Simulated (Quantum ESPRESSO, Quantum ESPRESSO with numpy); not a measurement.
# Strain and the band edges of LiBr, part 2 of 2

Aim: how do the band edges of LiBr move and split under small strains?

Quantum ESPRESSO 7.5; DFT LDA, scalar-relativistic, plane waves, PseudoDojo norm-conserving pseudopotentials.

So far. Step 10 (Ground state of the strained cell: along z, -1 %): The run ends at a pressure of -2.59 GPa. Step 12 (Ground state of the strained cell: shear along [111] …): The run ends at a pressure of -2.79 GPa.

## (14) Ground state of the strained cell: shear along [111], -1 %

The opposite sign, so that central differences cancel the even orders.

The cell differs from the one that the last finished run ended in (a 3.929 → 3.851 Å, b 3.929 → 3.851 Å, c 3.929 → 3.851 Å, α 58.7 → 61.3°, β 58.7 → 61.3°, γ 58.7 → 61.3°).

File scf.in:

```
 &control
    calculation='scf',
    prefix='x',
    outdir='./tmp',
    pseudo_dir='./pseudo',
    tprnfor=.true.,
    tstress=.true.,
 /
 &system
    ibrav=0,
    nat=2,
    ntyp=2,
    ecutwfc=74.0,
    occupations='fixed',
    nbnd=7,
 /
 &electrons
    conv_thr=1.0d-10,
    mixing_beta=0.7,
    electron_maxstep=100,
 /
ATOMIC_SPECIES
 Li      6.9400  Li.upf
 Br     79.9040  Br.upf
CELL_PARAMETERS angstrom
    -0.055013000    2.723143500    2.723143500
     2.723143500   -0.055013000    2.723143500
     2.723143500    2.723143500   -0.055013000
ATOMIC_POSITIONS crystal
 Li     0.000000000   0.000000000   0.000000000
 Br     0.500000000   0.500000000   0.500000000
K_POINTS automatic
 6 6 6 0 0 0
```

Started as:

```
OMP_NUM_THREADS=1 mpirun -n 4 pw.x -nk 4 -in scf.in > scf.out
```

The job ended after 3.8 s (4 MPI ranks of Intel Xeon Platinum 8259CL at 2.50GHz (Skylake/Cascade Lake), shared host; peak memory 0.4 GiB; 14 s of CPU time).

The run ends at a pressure of -2.79 GPa.

## (15) Strained cell: shear along [111], -1 %

File bands.in:

```
 &control
  verbosity = 'high'
    calculation='bands',
    prefix='x',
    outdir='./tmp',
    pseudo_dir='./pseudo',
 /
 &system
  nbnd = 11
    ibrav=0,
    nat=2,
    ntyp=2,
    ecutwfc=74.0,
    occupations='fixed',
 /
 &electrons
  diago_full_acc = .true.
  diago_thr_init = 1.0d-9
    conv_thr=1.0d-10,
    mixing_beta=0.7,
    electron_maxstep=100,
 /
ATOMIC_SPECIES
 Li      6.9400  Li.upf
 Br     79.9040  Br.upf
CELL_PARAMETERS angstrom
    -0.055013000    2.723143500    2.723143500
     2.723143500   -0.055013000    2.723143500
     2.723143500    2.723143500   -0.055013000
ATOMIC_POSITIONS crystal
 Li     0.000000000   0.000000000   0.000000000
 Br     0.500000000   0.500000000   0.500000000
K_POINTS crystal
 7
   0.000000000  0.000000000  0.000000000 1
   0.000000000 -0.083290109  0.083290109 1
  -0.083290109  0.000000000  0.083290109 1
  -0.083290109  0.083290109  0.000000000 1
  -0.083290109 -0.166580218 -0.083290109 1
  -0.083290109 -0.083290109 -0.166580218 1
  -0.166580218 -0.083290109 -0.083290109 1
```

Started as:

```
OMP_NUM_THREADS=1 mpirun -n 4 pw.x -nk 4 -in bands.in > bands.out
```

Wall time 2 s (4 MPI ranks); peak memory 0.4 GiB; 7.1 s of CPU time.

From the highest filled level of the list; bands 1 to 5 are filled. Levels at the listed points:

| k1 | k2 | k3 | band 3 (eV) | band 4 (eV) | band 5 (eV) | band 6 (eV) | band 7 (eV) | band 8 (eV) |
| --- | --- | --- | --- | --- | --- | --- | --- | --- |
| 0 | 0 | 0 | -0.1812 | -0.1812 | 0 | 4.518 | 10.1 | 10.1 |
| 0 | -0.0833 | 0.0833 | -0.7868 | -0.3375 | -0.0394 | 5.172 | 9.27 | 9.896 |
| -0.0833 | 0 | 0.0833 | -0.7868 | -0.3375 | -0.0394 | 5.172 | 9.27 | 9.896 |
| -0.0833 | 0.0833 | 0 | -0.7868 | -0.3375 | -0.0394 | 5.172 | 9.27 | 9.896 |
| -0.0833 | -0.1666 | -0.0833 | -0.735 | -0.289 | -0.1701 | 5.168 | 9.394 | 9.99 |
| -0.0833 | -0.0833 | -0.1666 | -0.735 | -0.289 | -0.1701 | 5.168 | 9.394 | 9.99 |
| -0.1666 | -0.0833 | -0.0833 | -0.735 | -0.289 | -0.1701 | 5.168 | 9.394 | 9.99 |

## (16) Deformation potentials

Levels of different cells share no zero. Differences between bands need none; single edges are taken against the potential at the nuclei and a deep semicore band.

This step: DFT LDA, scalar-relativistic, plane waves, PseudoDojo norm-conserving pseudopotentials (Quantum ESPRESSO with numpy post-processing).

Numbers from this step:

```
bulk modulus                            : 20.2 GPa
conduction volume potential             : -2.905 eV, from the deepest semicore band
valence volume potential                : 1.396 eV, from the deepest semicore band
C11                                     : 34.4 GPa
C12                                     : 13.1 GPa
C44                                     : 18.1 GPa
effective acoustic potentials           : 2.91 eV, electrons, as the scattering model takes them: the volume part, with a shear part where a uniaxial potential or b and d were obtained; below cubic symmetry the r.m.s. over the strain directions that were run, each counted once
volume deformation potential of the gap : -4.302 eV, dE_gap/dlnV
pressure coefficient of the gap         : 212.4 meV/GPa
```

Central differences at +-0.01; hydro per unit volume strain; trig: xy = yz = xz; mean over a degenerate set; potential at the nuclei: smooth potential under a Gaussian of 0.2 Å, mean over atoms; neither reference gives absolute potentials. Deformation, by row:

| strain | band | point | kx (Å⁻¹) | ky (Å⁻¹) | kz (Å⁻¹) | dE/d(strain), from the electrostatic potential at the nuclei (eV) | the same from the deepest semicore band (eV) | lowest branch less the mean (eV) | highest branch less the mean (eV) |
| --- | --- | --- | --- | --- | --- | --- | --- | --- | --- |
| hydro | conduction | Γ | 0 | 0 | 0 | -4.114 | -2.905 | - | - |
| hydro | valence | Γ-K 0.22 | 0 | 0.19 | -0.19 | 0.187 | 1.396 | - | - |
| zz | conduction | Γ | 0 | 0 | 0 | -4.109 | -2.901 | - | - |
| zz | valence | Γ-K 0.22 | 0 | 0.19 | -0.19 | 0.485 | 1.692 | - | - |
| zz | valence | Γ-K 0.22 | 0.19 | -0.19 | 0 | -0.401 | 0.807 | - | - |
| trig | conduction | Γ | 0 | 0 | 0 | -0.029 | -0.028 | - | - |
| trig | valence | Γ-K 0.22 | 0 | 0.19 | -0.19 | -4.933 | -4.932 | - | - |
| trig | valence | Γ-K 0.22 | -0.19 | 0 | -0.19 | 5.82 | 5.822 | - | - |

One per cent more volume, by uniform scaling, moves the gap of 4.64 eV by -43 meV.

## (17) Summary of results

| Quantity | Value |
| --- | --- |
| bulk modulus | 20.2 GPa |
| conduction volume potential | -2.905 eV, from the deepest semicore band |
| valence volume potential | 1.396 eV, from the deepest semicore band |
| C11 | 34.4 GPa |
| C12 | 13.1 GPa |
| C44 | 18.1 GPa |
| effective acoustic potentials | 2.91 eV, electrons, as the scattering model takes them: the volume part, with a shear part where a uniaxial potential or b and d were obtained; below cubic symmetry the r.m.s. over the strain directions that were run, each counted once |
| volume deformation potential of the gap | -4.302 eV, dE_gap/dlnV |
| pressure coefficient of the gap | 212.4 meV/GPa |

What this shows: The gap changes by -4.30 eV per unit of uniform volume strain, and by 212 meV per GPa of hydrostatic pressure. Uniform shrinking of the cell opens the gap. Differences between bands need no reference. Shifts of a single edge depend on the reference, and neither one used here is absolute. Spin–orbit coupling is left out, which can shift and split bands of the heavier elements.

[Launcher and loader lines and one remark on files are left out of these logs.]

[Logs are printed without paths, hosts, clocks, repeated set-up lines and the standing remarks that a program may print on its own settings, such as how far it seeks lower states.]

[Hosts, paths, dates, database ids (printed as entryN), source tags and the programs' standing remarks are cut or masked in the printed files.]
